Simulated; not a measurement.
# Lattice dynamics of Sb (R-3m, 2 atoms in the cell)

Aim: the vibrations of Sb (R-3m, 2 atoms in the cell), their spectra, and whether the structure is stable.

Calculated with an electronic-structure code; DFT PBEsol, scalar-relativistic, plane waves, PAW.

Experimental background.

“Effect of pressure on the Raman modes of antimony” (2006, arxiv:cond-mat/0608676) quotes from earlier work for Sb, A7 (Sb-I) (quoted from earlier work, 4 K): lattice constant a (a, hexagonal cell) 4.3007 Å.

“Two-dimensional antimonene single crystals grown by van der Waals epitaxy” (2016, pmc:5116078) reports for Sb, rhombohedral beta-phase (grey arsenic type), by Raman spectroscopy, 532 nm excitation, Lorentz fit (bulk-thickness antimony): Raman mode (Eg, in-plane) 110.7 cm⁻¹; Raman mode (A1g, out-of-plane) 149.2 cm⁻¹.

### 1. Set-up

The structure is trigonal, space group R-3m (No. 166). The conventional cell has a = 4.308 Å, b = 4.308 Å, c = 11.274 Å, α = 90.00°, β = 90.00°, γ = 120.00°. Sb has 3 Sb at 2.91 Å nearest.

Coordinates:

```cif
data_structure
_symmetry_space_group_name_H-M 'R-3m:H'
_symmetry_Int_Tables_number 166
_cell_length_a 4.3084
_cell_length_b 4.3084
_cell_length_c 11.2740
_cell_angle_alpha 90.000
_cell_angle_beta 90.000
_cell_angle_gamma 120.000
_cell_volume 181.23
loop_
_atom_site_label
_atom_site_type_symbol
_atom_site_symmetry_multiplicity
_atom_site_Wyckoff_symbol
_atom_site_fract_x
_atom_site_fract_y
_atom_site_fract_z
_atom_site_occupancy
Sb1 Sb 6 c 0.33333 0.66667 0.90016 1
```

### 2. Bringing the structure to rest

Harmonic phonons are second derivatives at a point where the forces vanish, and they are wanted at zero stress, so atoms and cell are relaxed first.

The input, input.yaml:

```yaml
crystal:
  lattice:
    - [2.1542, 1.2437279499, 3.758]
    - [-2.1542, 1.2437279499, 3.758]
    - [0.0, -2.4874558998, 3.758]
  atoms:
    - { symbol: Sb, position: [0.23349, 0.23349, 0.23349] }
    - { symbol: Sb, position: [0.76651, 0.76651, 0.76651] }
kpoints:
  mp_grid: { grid: [15, 15, 15] }
hamiltonian:
  xc: pbesol
scf:
  occupations: { method: gaussian, width: 0.1 }
output:
  forces: true
  stress: true
  eigenvalues: true
  write_density: true
  write_potential: true
  elf: true
  volumetric_format: npy
relax:
  adjacent_minimum: "off"
  f_tol: 0.005
  max_steps: 80
  cell: { stress_tol: 0.05 }
```

Launch:

```bash
$ dft run input.yaml --threads 4 --pin off --max-ram 14336MiB --backend cpu --events-out ev --progress --plain --runs-dir out
```

Numbers of over 12 decimals in the logs are rounded to 6 here.

Log:

```text
Engine: dft, aarch64-unknown-linux-gnu
Pseudopotentials: kind: paw
Pseudopotential: Sb, paw, valence charge 15, recommended cutoff 420 eV (normal), Sb.paw
Functional definition: PBEsol
  exchange = pbesol_x
  correlation = pbesol_c
Crystal: 2 atoms, lattice volume = 60.411 Å³
Basis set: ecut = 420 eV, 1195 PW (Γ), exchange–correlation on 64×64×64 points (8 copies of the dense FFT grid, shifted against one another)
Bands: 19, of which v1, the nominal top of the filled ones, is band 15 counted from 1 (14 counted from 0)
Symmetry: 12 space group operations
Space group: R-3m (ITA 166), of the structure as read, at distance tolerance 3.9e-5 Å
k-points: 344 of 3375
Non-local potential: Sb, projectors of the file, l = 0: 2, l = 1: 2, l = 2: 2, l = 3: 2
PAW form: soft (Blöchl's): semilocal exchange-correlation on the pseudo side does not see the compensation charge
PAW frozen core: Sb, regenerated for the run's functional, and the local potential with it (the file was generated under x = pbe(κ = 0.804, μ = 0.219515), c = pbe(β = 0.066725))
PAW one-centre angular grid: Sb, 590 points (default); XC on 64 Gauss nodes
Initial density: superposition of atomic densities (neutral atoms: chi_scale 0, normalization atom), corrected by the library's trained network
Initial wavefunctions: pseudopotential atomic-orbital guess
Functional: x = pbesol(κ = 0.804, μ = 0.123457), c = pbesol(β = 0.046)
SCF iter   1: F=—  HF=-12816.167682 eV  |F-HF|=—  |Δ(HF+E_count)|=         —  Δρ=2.64e-3  dr2=3.41e-3  ethr=1.77e-3  ⟨swp⟩=6.0  Hψ=32965  notcnv=0
preconditioner: auto → Kerker (q_TF=auto, 2.428 Å⁻¹)  [metal: Δε(μ)=0.048 eV  Ē_g=8.653 eV  σ=0.100 eV  W_gap=0.26  n_scr=14 (ndim 8)  ℏωp=15.1 eV  f_vac=0.002  D(μ)=0.15/eV (n_scr^D=0)]
SCF iter   2: F=—  HF=-12816.165150 eV  |F-HF|=—  |Δ(HF+E_count)|=   2.53e-3  Δρ=1.70e-3  dr2=1.22e-3  ethr=1.14e-5  ⟨swp⟩=2.7  Hψ=14428  notcnv=0
SCF iter   3: F=—  HF=-12816.164859 eV  |F-HF|=—  |Δ(HF+E_count)|=   2.90e-4  Δρ=6.22e-4  dr2=1.27e-4  ethr=4.08e-6  ⟨swp⟩=2.0  Hψ=11698  notcnv=0
SCF iter   4: F=—  HF=-12816.164765 eV  |F-HF|=—  |Δ(HF+E_count)|=   9.44e-5  Δρ=2.23e-4  dr2=2.68e-5  ethr=4.24e-7  ⟨swp⟩=2.0  Hψ=11691  notcnv=0
SCF iter   5: F=—  HF=-12816.164755 eV  |F-HF|=—  |Δ(HF+E_count)|=   9.39e-6  Δρ=4.32e-5  dr2=2.06e-6  ethr=8.93e-8  ⟨swp⟩=2.0  Hψ=11698  notcnv=0
SCF iter   6: F=—  HF=-12816.164755 eV  |F-HF|=—  |Δ(HF+E_count)|=   2.19e-7  Δρ=1.51e-5  dr2=2.50e-7  ethr=6.88e-9  ⟨swp⟩=3.0  Hψ=11742  notcnv=0
SCF iter   7: F=-12816.164755 eV  HF=-12816.164755 eV  |F-HF|=4.15e-8  |Δ(HF+E_count)|=   4.71e-8  Δρ=1.06e-5  dr2=4.71e-8  ethr=3.33e-10  ⟨swp⟩=9.6  Hψ=42859  notcnv=0
SCF 1 converged in 7 iterations: F = -12816.164755 eV  dr2 = 4.71e-8
  greatest PAW one-centre occupation: 0.996 electrons in one spin orbital (limit 2), on the Sb atom at site 1 (counted from 0), in its partial waves of l = 2
relax step   1: F+E_penalty+E_count = -12816.16475521 eV  Δ(F+E_penalty+E_count) = +0.000e0 eV  max|allowed force component| = 1.488e-1 eV/Å  Δτ_max = 0.0000 Å  P = +0.040 GPa  Ω = 60.411 Å³  (7 SCF iters, dr2 threshold 1.00e-7 eV, accepted)
Crystal: 2 atoms, lattice volume = 60.113 Å³
Basis set: ecut = 420 eV, 1171 PW (Γ), exchange–correlation on 64×64×64 points (8 copies of the dense FFT grid, shifted against one another)
Initial density: handed on by an earlier stage of this run
Initial wavefunctions: those handed on with the density
iter 1 solved again at ethr=2.49e-6 eV; its pass at ethr=3.10e-3 eV (dr2=7.48e-4 eV) is discarded
SCF iter   1: F=—  HF=-12816.168393 eV  |F-HF|=—  |Δ(HF+E_count)|=         —  Δρ=1.25e-3  dr2=7.79e-4  ethr=2.49e-6  ⟨swp⟩=2.1  Hψ=41967  notcnv=0
preconditioner: auto → Kerker (q_TF=auto, 2.430 Å⁻¹)  [metal: Δε(μ)=0.066 eV  Ē_g=8.641 eV  σ=0.100 eV  W_gap=0.36  n_scr=14 (ndim 8)  ℏωp=15.1 eV  f_vac=0.001  D(μ)=0.20/eV (n_scr^D=0)]
SCF iter   2: F=—  HF=-12816.168267 eV  |F-HF|=—  |Δ(HF+E_count)|=   1.26e-4  Δρ=7.66e-4  dr2=2.99e-4  ethr=2.49e-6  ⟨swp⟩=1.0  Hψ=6536  notcnv=0
SCF iter   3: F=—  HF=-12816.168193 eV  |F-HF|=—  |Δ(HF+E_count)|=   7.40e-5  Δρ=8.67e-5  dr2=7.06e-6  ethr=9.95e-7  ⟨swp⟩=2.5  Hψ=9451  notcnv=0
SCF iter   4: F=—  HF=-12816.168192 eV  |F-HF|=—  |Δ(HF+E_count)|=   1.20e-6  Δρ=3.56e-5  dr2=1.19e-6  ethr=2.35e-8  ⟨swp⟩=2.4  Hψ=11248  notcnv=0
SCF iter   5: F=-12816.168192 eV  HF=-12816.168192 eV  |F-HF|=1.72e-8  |Δ(HF+E_count)|=  9.46e-11  Δρ=9.59e-6  dr2=1.01e-7  ethr=6.67e-10  ⟨swp⟩=7.0  Hψ=40276  notcnv=0
SCF 2 converged in 5 iterations: F = -12816.168192 eV  dr2 = 1.01e-7
relax step   2: F+E_penalty+E_count = -12816.16819157 eV  Δ(F+E_penalty+E_count) = -3.436e-3 eV  max|allowed force component| = 6.079e-2 eV/Å  Δτ_max = 0.0266 Å  P = -0.409 GPa  Ω = 60.113 Å³  energy of the carried Pulay correction = +6.546e-5 eV  (5 SCF iters, dr2 threshold 2.00e-7 eV, accepted)
Crystal: 2 atoms, lattice volume = 59.695 Å³
iter 1 solved again at ethr=1.23e-7 eV; its pass at ethr=3.10e-3 eV (dr2=3.68e-5 eV) is discarded
SCF iter   1: F=—  HF=-12816.169881 eV  |F-HF|=—  |Δ(HF+E_count)|=         —  Δρ=2.48e-4  dr2=3.74e-5  ethr=1.23e-7  ⟨swp⟩=2.9  Hψ=44335  notcnv=0
preconditioner: auto → none  [insulator: Δε(μ)=0.097 eV  Ē_g=8.680 eV  σ=0.100 eV  W_gap=0.50  n_scr=14 (ndim 8)  ℏωp=15.2 eV  f_vac=0.000  D(μ)=0.19/eV (n_scr^D=0)  ε∞_Penn≈4.1]
SCF iter   2: F=—  HF=-12816.169877 eV  |F-HF|=—  |Δ(HF+E_count)|=   3.76e-6  Δρ=1.24e-4  dr2=6.73e-6  ethr=1.23e-7  ⟨swp⟩=1.4  Hψ=6727  notcnv=0
SCF iter   3: F=—  HF=-12816.169878 eV  |F-HF|=—  |Δ(HF+E_count)|=   5.95e-7  Δρ=2.86e-5  dr2=4.86e-7  ethr=2.24e-8  ⟨swp⟩=2.1  Hψ=11676  notcnv=0
iter 4 did not close the SCF: its close was put off for the readings that it lacked (scf_convergence_deferred on its scf_iter line)
SCF iter   4: F=-12816.169878 eV  HF=-12816.169878 eV  |F-HF|=3.98e-9  |Δ(HF+E_count)|=   1.15e-7  Δρ=6.17e-6  dr2=1.86e-8  ethr=1.62e-9  ⟨swp⟩=2.0  Hψ=11701  notcnv=0
iter 5 did not close the SCF: its close was put off for the readings that it lacked (scf_convergence_deferred on its scf_iter line)
SCF iter   5: F=-12816.169878 eV  HF=-12816.169878 eV  |F-HF|=2.00e-10  |Δ(HF+E_count)|=  3.26e-10  Δρ=9.95e-7  dr2=4.78e-10  ethr=6.21e-11  ⟨swp⟩=2.5  Hψ=10125  notcnv=0
SCF iter   6: F=-12816.169878 eV  HF=-12816.169878 eV  |F-HF|=9.09e-12  |Δ(HF+E_count)|=  3.46e-11  Δρ=1.90e-7  dr2=1.96e-11  ethr=1.59e-12  ⟨swp⟩=5.0  Hψ=34418  notcnv=0
SCF 3 converged in 6 iterations: F = -12816.169878 eV  dr2 = 1.96e-11
relax step   3: F+E_penalty+E_count = -12816.16987776 eV  Δ(F+E_penalty+E_count) = -1.686e-3 eV  max|allowed force component| = 1.268e-2 eV/Å  Δτ_max = 0.0001 Å  P = -0.062 GPa  Ω = 59.695 Å³  energy of the carried Pulay correction = +1.578e-4 eV  (6 SCF iters, dr2 threshold 2.00e-7 eV, accepted)
[...]
relax step   4: F+E_penalty+E_count = -12816.17008890 eV  Δ(F+E_penalty+E_count) = -2.111e-4 eV  max|allowed force component| = 1.977e-3 eV/Å  Δτ_max = 0.0006 Å  P = +0.004 GPa  Ω = 59.575 Å³  energy of the carried Pulay correction = +1.843e-4 eV  (4 SCF iters, dr2 threshold 1.17e-7 eV, accepted)
Basis set: ecut = 420 eV, 1183 PW (Γ), exchange–correlation on 60×60×60 points (8 copies of the dense FFT grid, shifted against one another)
Initial wavefunctions: pseudopotential atomic-orbital guess (no wavefunctions were taken with the density)
iter 1 solved again at ethr=5.22e-7 eV; its pass at ethr=3.10e-3 eV (dr2=1.57e-4 eV) is discarded
SCF iter   1: F=—  HF=-12816.169902 eV  |F-HF|=—  |Δ(HF+E_count)|=         —  Δρ=2.09e-5  dr2=3.89e-8  ethr=5.22e-7  ⟨swp⟩=2.9  Hψ=48701  notcnv=0
eigensolver tolerance schedule: the retry pair's looser diagonalisation over-reported the residual by 4025.26 of it (diagonalisation noise at 2.11 of the residual, at the tolerance the schedule requests for it); recorded, not acted on — ethr = c·dr2/N_el stays at c = 1.0e-1
preconditioner: auto → Kerker (q_TF=auto, 2.434 Å⁻¹)  [metal: Δε(μ)=0.074 eV  Ē_g=8.690 eV  σ=0.100 eV  W_gap=0.39  n_scr=14 (ndim 8)  ℏωp=15.2 eV  f_vac=0.000  D(μ)=0.19/eV (n_scr^D=0)]
SCF iter   2: F=—  HF=-12816.169903 eV  |F-HF|=—  |Δ(HF+E_count)|=   1.44e-6  Δρ=1.15e-5  dr2=1.32e-8  ethr=1.30e-10  ⟨swp⟩=2.9  Hψ=12547  notcnv=0
SCF iter   3: F=—  HF=-12816.169903 eV  |F-HF|=—  |Δ(HF+E_count)|=   2.48e-8  Δρ=1.30e-6  dr2=9.43e-10  ethr=4.40e-11  ⟨swp⟩=2.0  Hψ=11248  notcnv=0
SCF iter   4: F=—  HF=-12816.169903 eV  |F-HF|=—  |Δ(HF+E_count)|=  1.53e-10  Δρ=7.68e-7  dr2=3.96e-10  ethr=3.14e-12  ⟨swp⟩=2.0  Hψ=11704  notcnv=0
SCF iter   5: F=—  HF=-12816.169903 eV  |F-HF|=—  |Δ(HF+E_count)|=  1.82e-12  Δρ=2.00e-7  dr2=3.81e-11  ethr=1.32e-12  ⟨swp⟩=3.0  Hψ=11773  notcnv=0
SCF iter   6: F=-12816.169903 eV  HF=-12816.169903 eV  |F-HF|=5.46e-12  |Δ(HF+E_count)|=  5.46e-12  Δρ=8.80e-8  dr2=3.97e-12  ethr=1.00e-12  ⟨swp⟩=6.0  Hψ=26301  notcnv=0
SCF 5 converged in 6 iterations: F = -12816.169903 eV  dr2 = 3.97e-12
relax step   5: F+E_penalty+E_count = -12816.16990348 eV  Δ(F+E_penalty+E_count) = +1.854e-4 eV  max|allowed force component| = 2.017e-3 eV/Å  Δτ_max = 0.0000 Å  P = +0.005 GPa  Ω = 59.575 Å³  stress off target by 1.19e-2 GPa  SCF on the basis re-selected at this cell (its energy is not comparable with the rows above)  (6 SCF iters)
basis re-selected at this cell: Δ(F+E_penalty+E_count) = +1.854e-4 eV, ΔP = +0.001 GPa vs the last step (what re-selecting the basis moved, of the pressure what is left beyond the Pulay correction that the steps carried, after the strain that the cell walked since its last selection, with what the two solves' SCF thresholds leave and, on support functions, any second-order correction that the steps lacked; it is no measure of the basis error at this ecutwfc). The dense FFT grid was sized anew with the basis: this SCF ran on 30×30×30 points, the steps before it on 32×32×32, so part of this shift can come from that change (see relax.cell in the input reference). [rest of the remark cut]
SCF converged after 6 iterations
Free energy (F): -12816.169903 eV
Harris-Foulkes:  -12816.169903 eV  (|F-HF|=5.46e-12)
Internal energy: -12816.168940 eV  (E = F + TS)
E sigma→0 (E₀):  -12816.169422 eV
Entropy (-TS):   -0.000963 eV (-0.482 meV/atom)
Fermi energy:    10.060551 eV
--- Per-component energies (eV) ---
  E_band       = -335.928585
  E_kinetic    = 414.962096
  E_local      = -3165.975151  (includes V_loc(G=0)·N_el)
  E_nonlocal   = 728.127614
  E_hartree    = 1434.107755
  E_xc         = -275.149261
  E_vxc        = -193.465531  (∫ρ·V_xc dr)
  E_paw        = -8999.121398  (= ΣΔE_a)
  E_vpaw       = -987.793087  (= ΣTr[D̂ρ^β])
  E_aug_tail   = -0.000004  (compensation charges beyond the density's cutoff)
  E_ewald      = -2953.784305
  E_core_change = 0.663714  (= ΣΔE_core)
  E_smearing   = -0.000963  (= −TS)
  E_closure    = 0.000000  (closes the sum)
  Σ components = -12816.169903   (vs F -12816.169903, Δ=0.00e0)
--- Forces (eV/Å), atoms counted from 1 ---
  atom   1  Sb     0.00000000    -0.00000000     0.00201731
  atom   2  Sb    -0.00000000     0.00000000    -0.00201731
  max |Σ_I F_I| component: 9.25e-18 eV/Å
--- Stress (GPa, compression-positive) ---
        0.001411       0.000000      -0.000000
        0.000000       0.001411       0.000000
       -0.000000       0.000000       0.011853
  P = ⅓ Tr σ = 0.0049 GPa (0.049 kbar)
--- Band table (eV; the first three rows and the last of 344) ---
  k-point 0: bands = [... 11 lower, 5.3635, 8.1350, 8.2932, 8.2932, 12.4353, 12.9215, 12.9215, 15.0938]
  k-point 1: bands = [... 11 lower, 5.1167, 8.1547, 8.2871, 8.4083, 12.3806, 12.7711, 12.7748, 14.8660]
  k-point 2: bands = [... 11 lower, 4.5079, 8.1705, 8.2732, 8.6795, 12.1606, 12.3846, 12.3913, 14.6235]
  k-point 343: bands = [... 11 lower, 0.9741, 8.0412, 8.6312, 9.5939, 10.3319, 10.4050, 11.6657, 17.0836]
--- Relaxed structure (4 steps of the walk, 4 accepted, 1 SCFs on fresh bases) ---
  F+E_penalty+E_count = -12816.16990348 eV   max|allowed force component| = 2.017e-3 eV/Å   (the final SCF, on the basis selected at the relaxed cell)
  cell:  # Å, volume = 59.5754 Å³
    - [2.160432, 1.247326, 3.684643]
    - [-2.160432, 1.247326, 3.684643]
    - [0, -2.494652, 3.684643]
  atoms:
    - { symbol: Sb, position: [0.235891, 0.235891, 0.235891] }
    - { symbol: Sb, position: [0.764109, 0.764109, 0.764109] }
```

Wall time 29 s (4 threads of Arm Neoverse V1, shared host); peak memory 0.63 GiB; 1.9 min of CPU time.

The steps of the relaxation:

```
step  energy less that of the first step (eV)  largest force component (eV/Å)  pressure (GPa)  volume (Å³)
   1                                   0.0000                          0.1488            0.04        60.41
   2                                  -0.0034                          0.0608           -0.41        60.11
   3                                  -0.0051                          0.0127           -0.06        59.70
   4                                  -0.0053                          0.0020            0.00        59.58
  5*                                  -0.0051                          0.0020            0.00        59.58
```

Relaxation steps marked * repeat the geometry before them on a plane-wave basis chosen anew for their cell, so energy and pressure can jump there.

Forces are held to the 12 operations that the run works with; a distortion that breaks them can't arise in this run.

```
conventional cell, symmetrised  before   after  change
                         a (Å)   4.308   4.321  +0.3 %
                         b (Å)   4.308   4.321  +0.3 %
                         c (Å)  11.274  11.054  -2.0 %
              volume (Å³/atom)   30.21   29.79  -1.4 %
```

The atoms that moved most (Å, as changes of fractional coordinates times the final cell):

```
atom     dx     dy      dz  length
 Sb1  0.000  0.000   0.027   0.027
 Sb2  0.000  0.000  -0.027   0.027
```

Final coordinates:

```cif
data_structure
_symmetry_space_group_name_H-M 'P 1'
_symmetry_Int_Tables_number 1
_cell_length_a 4.4497
_cell_length_b 4.4497
_cell_length_c 4.4497
_cell_angle_alpha 58.093
_cell_angle_beta 58.093
_cell_angle_gamma 58.093
_cell_volume 59.58
loop_
_atom_site_label
_atom_site_type_symbol
_atom_site_fract_x
_atom_site_fract_y
_atom_site_fract_z
_atom_site_occupancy
Sb1 Sb 0.23589 0.23589 0.23589 1
Sb2 Sb 0.76411 0.76411 0.76411 1
```

Numbers from this step:

```
pressure          : 0.004892 GPa
volume per atom   : 29.79 Å³
gap on the k-mesh : 0 eV
```

Valence density in the ac plane of the conventional cell at fractional y = 0.333, with atoms of Sb within 0.2 Å of it. It is the smooth field of the valence electrons, not physical close to the nuclei.

Ten steps, logarithmic in the rise over the least value, from '0' (0 e/Å³) to '9' (18 e/Å³), each cell a mean:
```
01110001111100
11111000000000
11211100000000
11211100000000
11211100000000
11111000000000
11111000000000
00000011111110
00000113444321
00000125798531
10001135898632
11011123565421
11111111222111
11111100000001
11111000000000
01110000000000
01111000000000
11111000000000
11111111111111
11111112333211
10001124687531
10000135899631
00000124677521
00000112333211
```
Columns run along a (4.3 Å), rows up along c (11.1 Å), edges of the conventional cell, whose origin can differ from the input's. Atoms in or near the plane, at fractional coordinates: Sb at (0.67, 0.57), Sb at (0.67, 0.10).

Electrostatic potential energy in the ac plane of the conventional cell at fractional y = 0.333, with atoms of Sb within 0.2 Å of it. With pseudopotentials it is smooth inside the atoms' cores, unlike the true potential.

Values in eV, 24 rows by 14 columns, each cell a mean:
```
 11  10  10  10  11  11  11  11  10   9   9  10  11  12
 10   8   7   8   9  11  12  13  13  13  13  13  12  11
  9   7   6   7   9  11  12  13  13  13  13  13  12  11
 10   8   7   8   9  11  12  13  13  13  13  13  12  11
  9   8   7   7   9  11  12  13  13  13  13  13  12  11
  9   7   6   7   9  11  12  13  13  13  13  13  12  11
 10   9   8   9  10  11  12  12  12  12  12  12  12  11
 11  11  11  11  11  11  11   9   6   5   6   8  10  11
 12  12  13  12  12  10   5  -5 -12 -14 -13  -7   3   9
 11  12  13  13  11   7  -5 -16 -17 -17 -17 -17  -8   5
 10  12  12  12  11   6  -6 -17 -17 -16 -17 -17 -10   4
 10  11  11  11  10   8   1 -11 -16 -17 -16 -12  -1   7
 10   8   8   8   9  10   9   5   1  -2   0   4   8  10
  9   7   6   7   9  10  11  11  11  10  11  11  11  11
 10   9   8   8  10  11  12  13  13  13  13  13  13  12
 11  10  10  10  11  12  13  13  13  13  13  13  13  12
 11  10   9  10  11  12  13  13  13  13  13  13  13  12
  9   8   7   7   9  11  12  13  13  12  13  13  12  11
  9   7   6   7   9  10  11  10   9   8   8  10  11  10
 10   9   9   9  10  10   7   0  -7  -9  -7  -1   6   9
 10  11  11  11  11   7  -2 -15 -17 -17 -17 -15  -5   6
 10  12  13  12  11   6  -7 -17 -17 -16 -17 -17 -10   4
 11  13  13  13  11   8  -1 -14 -17 -17 -17 -15  -5   7
 12  12  12  12  12  11   8   1  -5  -8  -6   0   6  10
```
Columns run along a (4.3 Å; values clipped at the 3rd and 97th percentile), rows up along c (11.1 Å), edges of the conventional cell, whose origin can differ from the input's. Atoms in or near the plane, at fractional coordinates: Sb at (0.67, 0.57), Sb at (0.67, 0.10).

ELF in the ac plane of the conventional cell at fractional y = 0.333, with atoms of Sb within 0.2 Å of it. It is the smooth field of the valence electrons, not physical close to the nuclei.

Ten even steps from '_' (0.00) to '@' (0.62), each cell a mean:
```
++******++====**##%%##**++==
**######**++--::::--::::::==
##%%%%%%##++--..______..::++
%%@@@@@@%%**--..______..--++
%%@@@@@@%%**--..______..--++
####%%%%##++--..........::++
**######**==----==++==----==
==++++++====++##%%%%%%##**==
==::::::--**##**++==++**##**
++::..::==##**==..__..--**##
**==----**##**--______::++##
##**++++##%%##++--::--==**%%
####****######**++++++**####
************++++========++**
****##****==--::........::==
==++****==--..__________..::
++******++--::..______....--
****##****++--::::::::::--++
##******####****++++++******
##******##%%##**++++++**##%%
##++==++**##**==::....==**##
**--::--++##**--______::++##
==::..::==****++::..::==**##
----------++######****####**
```
Columns run along a (4.3 Å), rows up along c (11.1 Å), edges of the conventional cell, whose origin can differ from the input's. Atoms in or near the plane, at fractional coordinates: Sb at (0.67, 0.57), Sb at (0.67, 0.10).

In this step the volume went from 30.21 to 29.79 Å³/atom.

(Part 1 of 2 ends here.)

[Logs are printed without paths, hosts, clocks, repeated set-up lines and the standing remarks that a program may print on its own settings, such as how far it seeks lower states.]

[Hosts, paths, dates, database ids (printed as entryN), source tags and the programs' standing remarks are cut or masked in the printed files.]
